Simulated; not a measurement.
## AlRu3 (model structure): what the settings do to the optical spectrum

Settings are changed, step by step, from a base run on AlRu3 (model structure). The structure is a model built here, which may or may not match a known phase. It was built so: All Fe replaced by Ru in the Fm-3m structure of AlFe3.

Main program and level: unnamed code; DFT, PBE, plane-wave PAW, default files, scalar-relativistic, independent-particle optical response without local fields.

### 1. Set-up

Symmetry: Fm-3m, No. 225, cubic system. The conventional cell has a = 6.196 Å, b = 6.196 Å, c = 6.196 Å, α = 90.00°, β = 90.00°, γ = 90.00°. Nearest to Ru lie 4 Al at 2.68 Å and 4 Ru at 2.68 Å. Ru has 8 Ru at 2.68 Å nearest. Nearest to Al lie 8 Ru at 2.68 Å. All Fe replaced by Ru in the Fm-3m structure of AlFe3. Farther neighbours are not listed.

### 2. Relaxation

Spectra hang on bond lengths, so the cell is first brought to its minimum.

This step: DFT, PBE, plane-wave PAW, default files, scalar-relativistic, relaxation.

Input file input.yaml:

```yaml
crystal:
  lattice:
    - [0.0, 3.09823301, 3.09823301]
    - [3.09823301, 0.0, 3.09823301]
    - [3.09823301, 3.09823301, 0.0]
  atoms:
    - { symbol: Ru, position: [0.75, 0.75, 0.75] }
    - { symbol: Ru, position: [0.25, 0.25, 0.25] }
    - { symbol: Ru, position: [0.5, 0.5, 0.5] }
    - { symbol: Al, position: [0.0, 0.0, 0.0] }
kpoints:
  mp_grid: { grid: [6, 6, 6] }
scf:
  occupations: { method: fermi_dirac, width: 0.05 }
hamiltonian:
  xc: pbe
  pseudopotentials: { kind: paw }
output:
  forces: true
  stress: true
relax:
  f_tol: 0.02
  max_steps: 50
  cell: {}
```

The run is started by

```console
> dft run input.yaml --threads 2 --pin off --max-ram 5120MiB --backend cpu --events-out ev --progress --plain --runs-dir out
```

Numbers of over 12 decimals in the logs are rounded to 6 here.

The log of the run:

```text
Engine: dft, aarch64-unknown-linux-gnu
Pseudopotentials: kind: paw
Pseudopotential: Ru, paw, valence charge 16, recommended cutoff 420 eV (normal), Ru.paw
Pseudopotential: Al, paw, valence charge 3, recommended cutoff 420 eV (normal), Al.paw
Functional definition: PBE
  parameter kappa = 0.804
  parameter beta = 0.066725
  exchange = pbe_x(kappa = kappa, mu = beta*pi^2/3)
[...]
F+E_penalty+E_count = -18173.67097436 eV   max|allowed force component| = 3.007e-17 eV/Å   (the final SCF, on the basis selected at the relaxed cell)
  cell:  # Å, volume = 55.9396 Å³
    - [0, 3.035497, 3.035497]
    - [3.035497, 0, 3.035497]
    - [3.035497, 3.035497, 0]
  atoms:
    - { symbol: Ru, position: [0.750000, 0.750000, 0.750000] }
    - { symbol: Ru, position: [0.25, 0.25, 0.25] }
    - { symbol: Ru, position: [0.5, 0.5, 0.5] }
    - { symbol: Al, position: [0, 0, 0] }
[key lines of the parts left out:]
SCF converged after 6 iterations
Free energy (F): -18173.670974 eV
Fermi energy:    19.359528 eV
P = ⅓ Tr σ = 0.0240 GPa (0.240 kbar)
```

The job ended after 3.9 s (2 threads of Arm Neoverse V2, shared host; peak memory 0.33 GiB; 7.2 s of CPU time).

Step by step:

| step | energy less that of the first step (eV) | largest force component (eV/Å) | pressure (GPa) | volume (Å³) |
| --- | --- | --- | --- | --- |
| 1 | 0.0000 | 0.0000 | -12.79 | 59.48 |
| 2 | 0.0378 | 0.0000 | 18.34 | 52.40 |
| 3 | -0.1488 | 0.0000 | -1.74 | 56.35 |
| 4 | -0.1512 | 0.0000 | 0.22 | 55.89 |
| 5 | -0.1512 | 0.0000 | 0.00 | 55.94 |
| 6* | -0.1496 | 0.0000 | 0.02 | 55.94 |

Relaxation steps marked * repeat the geometry before them on a plane-wave basis chosen anew for their cell, so energy and pressure can jump there. Relaxation step 2 was tried and not accepted.

Forces are held to the 48 operations that the run works with; a distortion that breaks them can't arise in this run.

| conventional cell, symmetrised | before | after | change |
| --- | --- | --- | --- |
| a (Å) | 6.196 | 6.071 | -2.0 % |
| b (Å) | 6.196 | 6.071 | -2.0 % |
| c (Å) | 6.196 | 6.071 | -2.0 % |
| volume (Å³/atom) | 14.87 | 13.98 | -6.0 % |

The relaxed structure:

```cif
data_structure
_symmetry_space_group_name_H-M 'P 1'
_symmetry_Int_Tables_number 1
_cell_length_a 4.2928
_cell_length_b 4.2928
_cell_length_c 4.2928
_cell_angle_alpha 60.000
_cell_angle_beta 60.000
_cell_angle_gamma 60.000
_cell_volume 55.94
loop_
_atom_site_label
_atom_site_type_symbol
_atom_site_fract_x
_atom_site_fract_y
_atom_site_fract_z
_atom_site_occupancy
Ru1 Ru 0.75000 0.75000 0.75000 1
Ru2 Ru 0.25000 0.25000 0.25000 1
Ru3 Ru 0.50000 0.50000 0.50000 1
Al4 Al 0.00000 0.00000 0.00000 1
```

The relaxation ends with a pressure of 0.02 GPa.

### 3. Spectrum

With the density converged, the vertical transitions are summed over the zone.

This step: DFT, PBE, plane-wave PAW, default files, scalar-relativistic, independent-particle optical response without local fields.

Input file input.yaml:

```yaml
crystal:
  lattice:
    - [0.0, 3.0354968995, 3.0354968995]
    - [3.0354968995, 0.0, 3.0354968995]
    - [3.0354968995, 3.0354968995, 0.0]
  atoms:
    - { symbol: Ru, position: [0.75, 0.75, 0.75] }
    - { symbol: Ru, position: [0.25, 0.25, 0.25] }
    - { symbol: Ru, position: [0.5, 0.5, 0.5] }
    - { symbol: Al, position: [0.0, 0.0, 0.0] }
kpoints:
  mp_grid: { grid: [8, 8, 8] }
scf:
  occupations: { method: fermi_dirac, width: 0.1 }
hamiltonian:
  xc: pbe
  pseudopotentials: { kind: paw }
output:
  optics:
    e_range: [0, 30]
    de: 0.05
    sigma: 0.15
    drude_damping: 0.03
    nscf_kmesh: { grid: [11, 11, 11] }
    bands: auto
```

The log of the run:

```text
[...]
Crystal: 4 atoms, lattice volume = 55.940 Å³
Basis set: ecut = 420 eV, 1067 PW (Γ)
Bands: 31, of which v1, the nominal top of the filled ones, is band 26 counted from 1 (25 counted from 0)
[...]
k-points: 29 of 512
[...]
SCF 1 converged in 9 iterations: F = -18173.749753 eV  dr2 = 5.68e-13
[...]
SCF converged after 9 iterations
Free energy (F): -18173.749753 eV
[...]
Fermi energy:    19.354545 eV
[...]
(head of the table of spectra)
# intraband_term = drude
# n_periodic_directions = 3
# eps1_interband_at_0(xx yy zz xy xz yz) = 234.174535 234.174535 234.174535 -0.000000 0.000000 0.000000
# eps1_interband_at_0_completed(xx yy zz) = 234.181589 234.181589 234.181589
# k_sum = mesh_cells
# eps2_relative_error = 0.0015
# drude_weight_relative_error = 0.0036
# eps1_interband_at_0_relative_error = 0.0037
# f_sum_interband_n_eff(xx yy zz) = 43.031060 43.031060 43.031060
# f_sum_interband_n_eff_momentum_only(xx yy zz) = 29.090426 29.090426 29.090426
# fermi_ev = 19.356476
# fermi_mp_grid = 11 11 11
# fermi_mp_shift = 0 0 0
# occupation_method = fermi_dirac
# smearing_width_ev = 1e-1
# drude_damping_ev = 3e-2
# drude_plasma_energy_squared_ev2(xx yy zz xy xz yz) = 10.013350 10.013350 10.013350 0.000000 -0.000000 -0.000000
# drude_plasma_energy_ev(xx yy zz) = 3.164388 3.164388 3.164388
# f_sum_intraband_n_eff(xx yy zz) = 0.406241 0.406241 0.406241
# f_sum_n_eff(xx yy zz) = 43.437302 43.437302 43.437302 of n_electrons = 51.000000
```

The job ended after 80 s (2 threads; peak memory 1.2 GiB; 2.6 min of CPU time).

Read-outs, printed or worked out from the files:

```
main peak of the optical conductivity above 1 eV, first axis : 2.482 eV
Drude plasma energy, first axis                              : 3.164 eV
bands summed                                                 : 114
spectra valid up to                                          : 61.4285 eV
program's estimate of the k-sum error in Im epsilon          : 0.15 %
electrons in the f-sum                                       : 43.44
```

The Im ε, any direction has structure finer than the step of the table below, so its rows give means over 1 eV, whole bins alone (the curve runs from 0.3 to 30 eV). Peaks (eV: height): 1.4: 66.3, 2.5: 47.4.

The Im ε, any direction by photon energy; means over each step:

| photon energy (eV) | Im ε, any direction |
| --- | --- |
| 1 | 52.0 |
| 2 | 45.1 |
| 3 | 25.4 |
| 4 | 10.9 |
| 5 | 6.66 |
| 6 | 5.71 |
| 7 | 4.13 |
| 8 | 4.47 |
| 9 | 4.64 |
| 10 | 3.77 |
| 11 | 4.36 |
| 12 | 3.34 |
| 13 | 2.66 |
| 14 | 2.12 |
| 15 | 1.79 |
| 16 | 1.76 |
| 17 | 1.62 |
| 18 | 1.46 |
| 19 | 1.53 |
| 20 | 1.25 |
| 21 | 1.34 |
| 22 | 1.16 |
| 23 | 1.17 |
| 24 | 0.945 |
| 25 | 0.906 |
| 26 | 0.795 |
| 27 | 0.636 |
| 28 | 0.536 |
| 29 | 0.588 |

### 4. Electronic temperature

Against step 3, at the same geometry, the smearing width changes.

Edit input.yaml of step 3 so:

```diff
@@ -13,3 +13,3 @@
 scf:
-  occupations: { method: fermi_dirac, width: 0.1 }
+  occupations: { method: fermi_dirac, width: 0.025 }
 hamiltonian:
```

Narrower smearing comes nearer the zero-temperature value but asks more of the mesh.

The log of the run:

```text
[...]
Crystal: 4 atoms, lattice volume = 55.940 Å³
Basis set: ecut = 420 eV, 1067 PW (Γ)
Bands: 31, of which v1, the nominal top of the filled ones, is band 26 counted from 1 (25 counted from 0)
[...]
k-points: 29 of 512
[...]
SCF 1 converged in 9 iterations: F = -18173.667943 eV  dr2 = 5.85e-13
[...]
SCF converged after 9 iterations
Free energy (F): -18173.667943 eV
[...]
Fermi energy:    19.372472 eV
[...]
(head of the table of spectra)
# intraband_term = drude
# n_periodic_directions = 3
[...]
# eps1_interband_at_0_completed(xx yy zz) = 304.347745 304.347745 304.347745
# k_sum = mesh_cells
# eps2_relative_error = 0.0003
# drude_weight_relative_error = 0.0023
# eps1_interband_at_0_relative_error = 0.0046
# f_sum_interband_n_eff(xx yy zz) = 43.113955 43.113955 43.113955
# f_sum_interband_n_eff_momentum_only(xx yy zz) = 29.143751 29.143751 29.143751
# fermi_ev = 19.368460
# fermi_mp_grid = 11 11 11
# fermi_mp_shift = 0 0 0
# occupation_method = fermi_dirac
# smearing_width_ev = 2.5e-2
# drude_damping_ev = 3e-2
[...]
# drude_plasma_energy_ev(xx yy zz) = 2.816152 2.816152 2.816152
# f_sum_intraband_n_eff(xx yy zz) = 0.321749 0.321749 0.321749
# f_sum_n_eff(xx yy zz) = 43.435704 43.435704 43.435704 of n_electrons = 51.000000
```

It took 2.7 min on 2 threads; peak memory 1.3 GiB.

Numbers from this step:

* main peak of the optical conductivity above 1 eV, first axis: 2.479 eV
* Drude plasma energy, first axis: 2.816 eV
* spectra valid up to: 61.7824 eV
* program's estimate of the k-sum error in Im epsilon: 0.03 %

The Fermi-Dirac width of 0.025 eV acts as an electron temperature of 290 K in the carriers' term.

The Im ε has structure finer than the step of the table below, so its rows give means over 1 eV, whole bins alone (the curve runs from 0.3 to 30 eV). Peaks (eV: height): base run 1.4: 66.3, 2.5: 47.4; electronic temperature 1.4: 66.6, 2.5: 47.8.

The runs together. The Im ε by photon energy; means over each step:

| photon energy (eV) | base run | electronic temperature |
| --- | --- | --- |
| 1 | 52.0 | 52.8 |
| 2 | 45.1 | 44.6 |
| 3 | 25.4 | 25.5 |
| 4 | 10.9 | 10.8 |
| 5 | 6.66 | 6.65 |
| 6 | 5.71 | 5.79 |
| 7 | 4.13 | 4.12 |
| 8 | 4.47 | 4.49 |
| 9 | 4.64 | 4.65 |
| 10 | 3.77 | 3.76 |
| 11 | 4.36 | 4.44 |
| 12 | 3.34 | 3.34 |
| 13 | 2.66 | 2.66 |
| 14 | 2.12 | 2.10 |
| 15 | 1.79 | 1.79 |
| 16 | 1.76 | 1.75 |
| 17 | 1.62 | 1.60 |
| 18 | 1.46 | 1.42 |
| 19 | 1.53 | 1.53 |
| 20 | 1.25 | 1.27 |
| 21 | 1.34 | 1.34 |
| 22 | 1.16 | 1.13 |
| 23 | 1.17 | 1.16 |
| 24 | 0.945 | 0.943 |
| 25 | 0.906 | 0.913 |
| 26 | 0.795 | 0.797 |
| 27 | 0.636 | 0.643 |
| 28 | 0.536 | 0.541 |
| 29 | 0.588 | 0.587 |

The conductivity's main peak above 1 eV stays at 2.48 eV and the Drude plasma energy along the first axis goes from 3.16 to 2.82 eV, at 2.0 times the base run's time.

### 5. Another setting tried

In this try the input is made faulty on purpose, to show what that does.

Edit input.yaml of step 4 so:

```diff
@@ -13,3 +13,4 @@
 scf:
-  occupations: { method: fermi_dirac, width: 0.025 }
+  occupations: { method: fermi_dirac, width: 0.1 }
+  max_iter: 75
 hamiltonian:
@@ -17,2 +18,3 @@
   pseudopotentials: { kind: paw }
+  hubbard: { sites: [{ species: Ru, l: d, u_eff: 40.0 }] }
 output:
```

The log of the run:

```text
Ru: projections on atomic orbitals take those of the free atom [Ar 3d10] 4s2 4p6 4d7 5s1, of charge +0.00 (hamiltonian.pseudopotentials.projection_atoms); the dataset's partial waves leave at most 8.1e-6 of an orbital's norm unspanned inside its sphere
Al: projections on atomic orbitals take those of the free atom [Ne] 3s2 3p1, of charge +0.00 (hamiltonian.pseudopotentials.projection_atoms); the dataset's partial waves leave at most 3.3e-8 of an orbital's norm unspanned inside its sphere
[...]
Crystal: 4 atoms, lattice volume = 55.940 Å³
Basis set: ecut = 420 eV, 1067 PW (Γ)
Bands: 31, of which v1, the nominal top of the filled ones, is band 26 counted from 1 (25 counted from 0)
Symmetry: 48 space group operations
[...]
k-points: 29 of 512
[...]
SCF iter   1: F=—  HF=-18066.621904 eV  |F-HF|=—  |Δ(HF+E_count)|=         —  Δρ=7.41e-2  dr2=6.10e0  ethr=3.10e-3  ⟨swp⟩=4.5  Hψ=3044  notcnv=0
[...]
SCF iter  16: F=-18107.209253 eV  HF=-18107.209253 eV  |F-HF|=3.64e-12  |Δ(HF+E_count)|=  7.28e-12  Δρ=1.36e-7  dr2=6.85e-12  ethr=1.00e-12  ⟨swp⟩=8.3  Hψ=4638  notcnv=0
SCF 1 converged in 16 iterations: F = -18107.209253 eV  dr2 = 6.85e-12
[...]
NSCF: frozen V_eff on 56 k-points
output.optics: what the bands over the 114 summed would add to eps1, eps2 and the energy-loss function is held between a lower and an upper bound (3 Lanczos steps). eps1, eps2 and their loss function (loss_summed_bands) are given on every row as the summed bands alone make them. Along an axis, on a row where the two bounds hold the loss function to about 1 % of the greater of itself and 0.5 % of |1/eps|, its cell (loss_completed) is given, with the completed eps1 and eps2 that it is formed of (a cell that is left empty reads nan in the table and null in the record). The two bounds hold it so along every axis on all 600 rows up to 30.000 eV. [rest of the remark cut]
SCF converged after 16 iterations
Free energy (F): -18107.209253 eV
[...]
Internal energy: -18107.188243 eV  (E = F + TS)
E sigma→0 (E₀):  -18107.198748 eV
Entropy (-TS):   -0.021009 eV (-5.252 meV/atom)
Fermi energy:    18.109170 eV
[...]
--- Band table (eV; the first three rows and the last of 29) ---
  k-point 0: bands = [... 22 lower, 9.8715, 9.9969, 9.9969, 21.8557, 24.2065, 24.2065, 24.2065, 24.9996, ... 1 higher]
  k-point 1: bands = [... 22 lower, 9.5881, 9.5881, 10.1480, 22.1499, 24.0182, 24.4520, 24.4520, 24.9484, ... 1 higher]
  k-point 2: bands = [... 22 lower, 8.5481, 8.5481, 11.1157, 20.8795, 23.5886, 24.8574, 24.8574, 25.0771, ... 1 higher]
  k-point 28: bands = [... 22 lower, 7.4306, 7.8532, 16.3201, 16.9141, 18.8346, 18.8346, 26.3219, 26.3219, ... 1 higher]
Occupation matrices written to <dir>
```

Elapsed: 83 s, on 2 threads; peak memory 1.3 GiB.

The column dr2 measures how far the density is from self-consistency, as an energy; F and HF (Harris–Foulkes) agree once it is small.

The run finished. A setting was moved off its sound value on purpose, so it serves as a test and not as the result.

The fault put into the input: an enormous or negative U (hamiltonian.hubbard).

The base run's input doesn't have this fault.

The conductivity's main peak above 1 eV, at 2.48 eV before, now lies at 23.2 eV and the Drude plasma energy along the first axis goes from 3.16 to 7.13 eV, at about the same cost.

The Im ε has structure finer than the step of the table below, so its rows give means over 1 eV, whole bins alone (the curve runs from 0.3 to 30 eV). Peaks (eV: height): sound run 1.4: 66.3, 2.5: 47.4; this run 1.8: 14.0, 23.2: 4.32.

The runs together. The Im ε by photon energy; means over each step:

| photon energy (eV) | sound run | this run |
| --- | --- | --- |
| 1 | 52.0 | 10.2 |
| 2 | 45.1 | 12.0 |
| 3 | 25.4 | 6.62 |
| 4 | 10.9 | 4.11 |
| 5 | 6.66 | 1.60 |
| 6 | 5.71 | 0.652 |
| 7 | 4.13 | 0.352 |
| 8 | 4.47 | 0.375 |
| 9 | 4.64 | 1.03 |
| 10 | 3.77 | 1.53 |
| 11 | 4.36 | 1.85 |
| 12 | 3.34 | 2.41 |
| 13 | 2.66 | 2.18 |
| 14 | 2.12 | 2.21 |
| 15 | 1.79 | 2.04 |
| 16 | 1.76 | 1.66 |
| 17 | 1.62 | 1.74 |
| 18 | 1.46 | 1.36 |
| 19 | 1.53 | 2.23 |
| 20 | 1.25 | 2.34 |
| 21 | 1.34 | 2.00 |
| 22 | 1.16 | 2.45 |
| 23 | 1.17 | 3.44 |
| 24 | 0.945 | 3.25 |
| 25 | 0.906 | 2.73 |
| 26 | 0.795 | 1.95 |
| 27 | 0.636 | 2.13 |
| 28 | 0.536 | 1.97 |
| 29 | 0.588 | 1.80 |

### 6. Line width, 0.05 eV

The broadening is typed; it stands in for lifetimes and for the finite mesh, and it sets peak heights.

Edit input.yaml of step 5 so:

```diff
@@ -14,3 +14,2 @@
   occupations: { method: fermi_dirac, width: 0.1 }
-  max_iter: 75
 hamiltonian:
@@ -18,3 +17,2 @@
   pseudopotentials: { kind: paw }
-  hubbard: { sites: [{ species: Ru, l: d, u_eff: 40.0 }] }
 output:
@@ -23,3 +21,3 @@
     de: 0.05
-    sigma: 0.15
+    sigma: 0.05
     drude_damping: 0.03
```

The log of the run:

```text
[...]
Crystal: 4 atoms, lattice volume = 55.940 Å³
Basis set: ecut = 420 eV, 1067 PW (Γ)
Bands: 31, of which v1, the nominal top of the filled ones, is band 26 counted from 1 (25 counted from 0)
[...]
k-points: 29 of 512
[...]
SCF 1 converged in 9 iterations: F = -18173.749753 eV  dr2 = 5.68e-13
[...]
SCF converged after 9 iterations
Free energy (F): -18173.749753 eV
[...]
Fermi energy:    19.354545 eV
[...]
(head of the table of spectra)
# intraband_term = drude
# n_periodic_directions = 3
[...]
# eps1_interband_at_0_completed(xx yy zz) = 365.006465 365.006465 365.006465
# k_sum = mesh_cells
# eps2_relative_error = 0.0034
# drude_weight_relative_error = 0.0036
# eps1_interband_at_0_relative_error = 0.0050
# f_sum_interband_n_eff(xx yy zz) = 43.031060 43.031060 43.031060
# f_sum_interband_n_eff_momentum_only(xx yy zz) = 29.090426 29.090426 29.090426
# fermi_ev = 19.356476
# fermi_mp_grid = 11 11 11
# fermi_mp_shift = 0 0 0
# occupation_method = fermi_dirac
# smearing_width_ev = 1e-1
# drude_damping_ev = 3e-2
[...]
# drude_plasma_energy_ev(xx yy zz) = 3.164366 3.164366 3.164366
# f_sum_intraband_n_eff(xx yy zz) = 0.406236 0.406236 0.406236
# f_sum_n_eff(xx yy zz) = 43.437296 43.437296 43.437296 of n_electrons = 51.000000
```

Elapsed: 83 s, on 2 threads; peak memory 1.2 GiB; 2.7 min of CPU time.

Read-outs, printed or worked out from the files:

| Quantity | Value |
| --- | --- |
| main peak of the optical conductivity above 1 eV, first axis | 2.516 eV |
| Drude plasma energy, first axis | 3.164 eV |
| spectra valid up to | 61.7285 eV |
| program's estimate of the k-sum error in Im epsilon | 0.34 % |

The Im ε has structure finer than the step of the table below, so its rows give means over 1 eV, whole bins alone (the curve runs from 0.3 to 30 eV). Peaks (eV: height): base run 1.4: 66.3, 2.5: 47.4; line width, 0.05 eV 1.4: 67.7, 2.5: 51.4.

The runs together. Im ε against photon energy; means over each step:

| photon energy (eV) | base run | line width, 0.05 eV |
| --- | --- | --- |
| 1 | 52.0 | 51.1 |
| 2 | 45.1 | 45.0 |
| 3 | 25.4 | 25.3 |
| 4 | 10.9 | 10.9 |
| 5 | 6.66 | 6.58 |
| 6 | 5.71 | 5.78 |
| 7 | 4.13 | 4.11 |
| 8 | 4.47 | 4.46 |
| 9 | 4.64 | 4.67 |
| 10 | 3.77 | 3.75 |
| 11 | 4.36 | 4.38 |
| 12 | 3.34 | 3.33 |
| 13 | 2.66 | 2.65 |
| 14 | 2.12 | 2.13 |
| 15 | 1.79 | 1.79 |
| 16 | 1.76 | 1.76 |
| 17 | 1.62 | 1.63 |
| 18 | 1.46 | 1.45 |
| 19 | 1.53 | 1.53 |
| 20 | 1.25 | 1.25 |
| 21 | 1.34 | 1.35 |
| 22 | 1.16 | 1.15 |
| 23 | 1.17 | 1.17 |
| 24 | 0.945 | 0.941 |
| 25 | 0.906 | 0.908 |
| 26 | 0.795 | 0.795 |
| 27 | 0.636 | 0.635 |
| 28 | 0.536 | 0.532 |
| 29 | 0.588 | 0.591 |

The conductivity's main peak above 1 eV goes from 2.48 to 2.52 eV and the Drude plasma energy along the first axis stays at 3.16 eV, at about the same cost.

[end of part 1 of 2]

[Logs are printed without paths, hosts, clocks, repeated set-up lines and the standing remarks that a program may print on its own settings, such as how far it seeks lower states.]

[Hosts, paths, dates, database ids (printed as entryN), source tags and the programs' standing remarks are cut or masked in the printed files.]
